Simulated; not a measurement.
# Y_Ca (−1) in a 54-atom cell of CaO (Fm-3m), part 2 of 2

Aim: the structure, spin and electronic states of Y_Ca in CaO (Fm-3m) with charge −1. The model is a cell of 54 host atoms with 1 Ca taken out and 1 Y put in.

Plane-wave PAW DFT, r2SCAN; relaxation and single points of a defect supercell at fixed charge in a uniform background.

So far: Set-up; Geometry, r2SCAN.

### Step 3. Single point on the relaxed structure

Level of this step: plane-wave PAW DFT, r2SCAN; single point of a charged defect supercell on the structure relaxed with r2SCAN; PAW set soft_1.

The relaxed structure is kept and the sampling changed to a 2×2×2 shifted mesh. This run also reports how far each state near the gap is spread.

The sampling is now a 2×2×2 shifted mesh.

qm1.point/input.yaml

```yaml
crystal:
  checkpoint: "../qm1.relax.run"
  host: checkpoint
total_charge: -1
basis:
  ecutwfc: 500
  xc_grid: 2
hamiltonian:
  xc: r2scan
  pseudopotentials: { kind: paw, paw: { folder: soft_1 } }
kpoints:
  mp_grid: { grid: [2, 2, 2], shift: [0.5, 0.5, 0.5] }
scf:
  occupations: { method: fermi_dirac, width: 0.01 }
  max_iter: 100
output:
  forces: true
  eigenvalues: true
  charged_corrections:
    epsilon: 3.85
    static_epsilon: 16.67
    defect_position: [0.666667, 0.666667, 0.333333]
  eigenstates: { localisation: true }
  populations: true
  band_densities: [{ bands: [v1, v1] }, { bands: [c1, c1] }]
  write_density: true
  write_potential: true
  volumetric_format: npy
  elf: true
checkpoint:
  read: "../qm1.relax.run"
  write: "../qm1.point.run"
  compress: false
  write_wavefunctions: false
  write_every: 100000
```

Command:

```console
> dft run input.yaml --threads 4 --pin off --max-ram 7536MiB --backend cpu --events-out ev --progress --plain --runs-dir out
```

Numbers of over 12 decimals in the logs are rounded to 6 here.

Output:

```text
[...]
crystal.checkpoint: the structure is that of <dir>, a `relax` run, at its step 17: its result, under r2scan at a charge of -1 e; 54 atoms read, 0 with a starting moment; crystal.structure_sha256 for this input is
[...]
Crystal: 54 atoms, lattice volume = 744.345 Å³
Basis set: ecut = 500 eV, 18883 PW (Γ), exchange–correlation on 150×150×150 points (8 copies of the dense FFT grid, shifted against one another)
Bands: 271, of which v1, the nominal top of the filled ones, is band 217 counted from 1 (216 counted from 0)
Symmetry: 1 space group operations
[...]
k-points: 4 of 8 (time reversal used)
[...]
SCF iter   8: F=-66666.047247 eV  HF=-66666.047247 eV  |F-HF|=2.84e-9  |Δ(HF+E_count)|=   2.17e-8  Δρ=9.41e-7  dr2=3.86e-9  dr2_τ=9.46e-10  ethr=2.30e-11  ⟨swp⟩=7.8  Hψ=5347  notcnv=0
SCF 1 converged in 8 iterations: F = -66666.047247 eV  dr2 = 3.86e-9
[...]
SCF converged after 8 iterations
Free energy (F): -66666.047247 eV
[...]
Internal energy: -66666.044331 eV  (E = F + TS)
E sigma→0 (E₀):  -66666.045789 eV
Entropy (-TS):   -0.002916 eV (-0.054 meV/atom)
Fermi energy:    12.103488 eV
[...]
--- Forces (eV/Å), atoms counted from 1 ---
  atom   1  Ca     0.05309190    -0.06466495     0.00492450
  atom   2  O     -0.03126835     0.02702030    -0.00579316
  [... 18 atoms left out ...]
  atom  21  Ca     0.10513682    -0.06564941    -0.15999468
  [... 6 atoms left out ...]
  atom  28  O     -0.08840904     0.07343343     0.05249659
  [... 3 atoms left out ...]
  atom  32  O      0.08712458    -0.01629075     0.08902197
  [... 1 atom left out ...]
  atom  34  O     -0.05796898    -0.07904914     0.09292776
  [... 2 atoms left out ...]
  atom  37  Ca    -0.16046897    -0.06330320     0.10746662
  [... 6 atoms left out ...]
  atom  44  O      0.05266079     0.07426990    -0.08555047
  [... 1 atom left out ...]
  atom  46  O     -0.08554986     0.02201009    -0.08441121
  atom  47  Ca     0.16516825     0.06215383    -0.10393448
  [... 2 atoms left out ...]
  atom  50  O      0.09095218    -0.08137621    -0.05271415
  atom  51  Y     -0.00744835     0.00541083    -0.00273913
  [... 3 atoms left out ...]
  max |Σ_I F_I| component: 3.49e-2 eV/Å
--- Charged-cell corrections in eV (Makov–Payne, q = -1.000 e, ε = 3.850 of the electrons, 16.670 with the ions) ---
[...]
E_corr1          = +0.595995  (monopole, q²α_M/2εL)
  F Makov-Payne    = n/a  (the rows are of the electrons' constant alone; dft place-levels tells what screens the charge)
[...]
--- Band table (eV) ---
[...]
[... further k-points left out ...]
--- Löwdin populations: 54 sites ---
  site symbol       q [e]
     0     Ca      8.3342
     1      O      7.3657
  [... 18 atoms left out ...]
    20     Ca      8.3248
  [... 6 atoms left out ...]
    27      O      7.2113
  [... 3 atoms left out ...]
    31      O      7.2105
  [... 1 atom left out ...]
    33      O      7.2115
  [... 2 atoms left out ...]
    36     Ca      8.3248
  [... 6 atoms left out ...]
    43      O      7.2114
  [... 1 atom left out ...]
    45      O      7.2104
    46     Ca      8.3248
  [... 2 atoms left out ...]
    49      O      7.2113
    50      Y     10.2555
  [... 3 atoms left out ...]
  spilling = 0.021193 (of n_electrons = 434.000000)
--- Band densities, each state counted as filled ---
  window                                       electrons  max residual (eV)  cut levels
  bands: [v1, v1]                               2.000000             1.6e-9           0
  bands: [c1, c1]                               2.000000             3.0e-4           0
```

It took 2 min on 4 threads of Arm Neoverse V1, shared host; peak memory 4.8 GiB; 7.7 min of CPU time.

Under r2SCAN at a 2×2×2 shifted mesh the largest force component on this structure is 0.17 eV/Å, so it isn't at rest in these settings.

From eigenstates.tsv, first k-point; energies on the run's zero. The participation number counts the atoms that a state is spread over, of 54; bands count from 0.

```tsv
spin	band	energy (eV)	occupation	participation	largest share on	share
both	211	7.147	2.00	20.9	O8	0.08
both	212	7.169	2.00	18.7	O26	0.08
both	213	7.279	2.00	24.8	O30	0.06
both	214	7.421	2.00	26.0	O30	0.05
both	215	7.422	2.00	25.7	O26	0.06
both	216	12.079	1.85	39.2	Y51	0.08
both	217	12.132	0.11	40.4	Y51	0.07
both	218	12.143	0.04	40.2	Y51	0.08
both	219	12.625	0.00	43.3	Y51	0.04
both	220	12.639	0.00	42.6	Y51	0.04
both	221	12.649	0.00	43.7	Y51	0.04
```

Under r2SCAN at the first k-point of a 2×2×2 shifted mesh, the highest filled state is spread over 39 of 54 atoms, and the lowest empty one, 0.05 eV above it, is spread over 40 of 54 atoms.

Löwdin populations of the atoms near the centre, and their excess over far atoms of the same element, which can also hold differences between inequivalent host sites (the log counts sites from 0):

```tsv
atom	distance from the centre (Å)	electrons	excess
Y51	0.00	10.255	-
O32	2.33	7.211	-0.156
O46	2.33	7.210	-0.156
O28	2.33	7.211	-0.155
O34	2.33	7.212	-0.155
O44	2.34	7.211	-0.155
O50	2.34	7.211	-0.155
Ca21	3.40	8.325	-0.010
```

Smooth density of the highest filled band in the ac plane at fractional y = 0.667, through the centre, with atoms of Ca and Y within 0.45 Å of it.

Ten steps, logarithmic in the rise over the least value, from '0' (0.16 × 1e-2 Å⁻³) to '9' (2.03 × 1e-2 Å⁻³), each cell a mean:
```
77753235777763102577786544567
77764334566663101357776544456
45554433334543101235544444444
23444443322333211233331223332
23334444433344332344321013443
54333456665444455566531013565
76533357877654456777741003577
77642246787754335777764212577
77643235778864212577787543467
66653344567875322357776554456
44443344444555444445544445444
21112344432245566665542234543
20000245542135677887653113554
52111236764235678999875423577
76432346776545679999987544678
77753357777765578998998755677
77753345777765567999999865567
77643222467764346799999865435
56642110135653124678898765322
34543100013554212456777665421
34443323223455432345555555543
55443345655445555566543345666
77543346777654456778742124688
87642236777753335777764223578
```
Columns run along a (10.2 Å), rows up along c (10.2 Å). Atoms in or near the plane, at fractional coordinates: Ca at (0.00, 0.00), Ca at (0.00, 0.33), Ca at (0.00, 0.67), Ca at (0.33, 0.00), Ca at (0.33, 0.33), Ca at (0.33, 0.67), Ca at (0.67, 0.00), Y at (0.67, 0.33), Ca at (0.67, 0.67).

Smooth density of the lowest empty band in the ac plane at fractional y = 0.667, through the centre, with atoms of Ca and Y within 0.45 Å of it.

Ten steps, logarithmic in the rise over the least value, from '0' (0.08 × 1e-2 Å⁻³) to '9' (3.63 × 1e-2 Å⁻³), each cell a mean:
```
66542234665553223567776433466
55532223455442222467665544445
43321112234421112345543333334
32210011223332112344432122333
32210012333333322344432111233
43221124454444444456543212344
65422235666544446667753223455
66532235666653334677764323466
65543335666653333567776443456
55433334555554334467656544445
43322334444444445555543444444
32211234433344556666532344443
32221134543345667887643224554
43332235654445678999865323466
66543345676555679999986544567
77654456777765678998998755677
76654445777665557899999865567
67533334456653345789999875545
45531122335653223568998765433
34442112223454322456777655433
34433212333444443345565554433
54433323454444555456554444454
66543334566544456667753333456
66543335566653335677764333466
```
Columns run along a (10.2 Å), rows up along c (10.2 Å). Atoms in or near the plane, at fractional coordinates: Ca at (0.00, 0.00), Ca at (0.00, 0.33), Ca at (0.00, 0.67), Ca at (0.33, 0.00), Ca at (0.33, 0.33), Ca at (0.33, 0.67), Ca at (0.67, 0.00), Y at (0.67, 0.33), Ca at (0.67, 0.67).

Electrostatic potential energy in the ac plane at fractional y = 0.667, through the centre, with atoms of Ca and Y within 0.45 Å of it. With pseudopotentials it is smooth inside the atoms' cores, unlike the true potential.

Ten even steps from '_' (-57 eV) to '@' (12 eV), each cell a mean:
```
____==%%@@@@@@%%++..__..**%%@@@@@@##--____--##@@@@@@@@**::
====++%%@@@@@@@@%%**====##%%@@@@@@@@%%++==++##@@@@@@@@@@##
%%%%%%%%@@@@@@@@@@@@%%%%%%@@@@@@@@@@@@@@%%%%%%@@@@@@@@@@@@
@@@@@@@@@@@@@@@@@@@@@@@@@@@@@@@@@@@@@@@@@@@@@@@@@@@@@@@@@@
@@@@@@@@@@@@@@@@@@@@@@@@@@@@@@@@@@@@@@@@@@@@@@@@@@@@@@@@@@
%%@@@@@@@@@@%%##**##%%@@@@@@@@@@%%##**##%%@@@@@@@@@@%%####
--**%%@@@@@@%%++::::==##@@@@@@@@%%==::::++%%@@@@@@@@##--..
__::**@@@@@@@@**..____--%%@@@@@@%%++______++%%@@@@@@##--__
____==%%@@@@@@%%++..__::**@@@@@@@@##==..__--##@@@@@@@@**::
++==**%%@@@@@@@@%%**++++##%%@@@@@@@@%%**==++##@@@@@@@@@@##
%%%%%%@@@@@@@@@@@@@@%%%%%%@@@@@@@@@@@@@@%%%%%%@@@@@@@@@@@@
@@@@@@@@@@@@@@@@@@@@@@@@@@@@@@@@@@@@@@@@@@@@@@@@@@@@@@@@@@
@@@@@@@@@@@@@@@@@@@@@@@@@@@@@@@@@@%%%%@@@@@@@@@@@@@@@@@@@@
%%@@@@@@@@@@%%######%%@@@@@@@@@@##++++**%%@@@@@@@@@@%%####
--**%%@@@@@@%%**::::==##@@@@@@@@**--::::==##@@@@@@@@##==::
__::**@@@@@@%%**..____==%%@@@@@@##--......==##@@@@@@##--__
____==%%@@@@@@%%++..__::**@@@@@@@@**--....::**%%@@@@@@##::
++==**%%@@@@@@@@%%**====##%%@@@@@@@@##==----**%%@@@@@@@@##
%%%%%%@@@@@@@@@@@@@@%%%%%%@@@@@@@@@@@@%%####%%@@@@@@@@@@@@
@@@@@@@@@@@@@@@@@@@@@@@@@@@@@@@@@@@@@@@@@@@@@@@@@@@@@@@@@@
@@@@@@@@@@@@@@@@@@@@@@@@@@@@@@@@@@@@@@@@@@@@@@@@@@@@@@@@@@
%%@@@@@@@@@@%%######%%@@@@@@@@@@%%######@@@@@@@@@@@@%%####
--**%%@@@@@@%%**::::==##@@@@@@@@%%++::::++%%@@@@@@@@##==::
__::**@@@@@@@@**..____--%%@@@@@@%%++____..++%%@@@@@@##--__
```
Columns run along a (10.2 Å; values clipped at the 3rd and 97th percentile), rows up along c (10.2 Å). Atoms in or near the plane, at fractional coordinates: Ca at (0.00, 0.00), Ca at (0.00, 0.33), Ca at (0.00, 0.67), Ca at (0.33, 0.00), Ca at (0.33, 0.33), Ca at (0.33, 0.67), Ca at (0.67, 0.00), Y at (0.67, 0.33), Ca at (0.67, 0.67).

From the caveats of place-levels on the r2SCAN run of this state at a 2×2×2 shifted mesh, each cut to its opening words:

- charge −1: it parts from the run at its places by a charge that spreads by about 3.3 Å along one vector (1.4 Å or more is wide), by its potential at epsilon 3.85, taken [...]
- charge −1: a band-filling correction moves a carrier to the host's band edge, which changes its energy by -0.230 eV
- charge −1: its alignment with the host at atomic sites is doubtful: the cell is too small to show whether the defect's potential has decayed: take a larger one
- charge −1: the host's ions (past the first shell or, of a walk that freed a part, those that it held) aren't shown at rest: they stand up to 0.026 Å off their sites, 0.35 [...]

### Step 4. Results

```yaml
charge: −1
total_moment: none, the run has no spin polarisation
energy_gained_in_the_first_finished_relaxation_of_this_state_as_set_up: 0.68 eV, from the randomly displaced start
largest_displacement_from_the_ideal_sites: 0.07 Å
neighbours_of_y51: O 2.33, O 2.33, O 2.34, O 2.34, O 2.34, O 2.34 Å
move_of_y51_off_its_site: 0.00 Å
highest_filled_state_at_the_first_k_point: spread over 39 of 54 atoms
lowest_empty_state_at_the_first_k_point: 0.05 eV above it, spread over 40 of 54 atoms
```

In words: At charge −1 the cell relaxes by 0.68 eV from its start (a figure that depends in part on that start) in its first finished relaxation; after the last one (r2SCAN) atoms stand up to 0.07 Å from the ideal sites; at the first k-point the highest filled state is spread over 39 of 54 atoms and the lowest empty one lies 0.05 eV above it. place-levels (r2SCAN) holds charge −1 at 0 μB (lowest) and 2 μB (0.34 eV over the lowest), and puts (0/−1) at 4.26 eV (with band filling) above the valence top, with a gap of 4.20 eV. The energy fell by 0.681 eV from the randomly displaced start; against the sites as typed, O46 ends farthest off, by 0.07 Å, once the mean shift is taken out. Against a neutral run at the same places, place-levels reads the difference in charge as wide (3.31 Å where it is widest against the cell, wide from 1.44 Å); the carrier so read can be that of either run. Under r2SCAN at a 2×2×2 shifted mesh, the place-levels run that reads this state adds a band-filling term of -0.23 eV, which it does where it finds carriers beyond a band edge of the host. Keep in mind: r2SCAN makes the gap too small and tends to spread out bound carriers; force components of up to 0.17 eV/Å remain in a run at the final settings.

[Logs are printed without paths, hosts, clocks, repeated set-up lines and the standing remarks that a program may print on its own settings, such as how far it seeks lower states.]

[Hosts, paths, dates, database ids (printed as entryN), source tags and the programs' standing remarks are cut or masked in the printed files.]

[A defect's name tells the site on which it was built; relaxed atoms can leave that site.]

[For some hosts the program warned that the k-mesh of the response run may be too coarse for force constants and the static dielectric constant; such warnings are not shown here.]
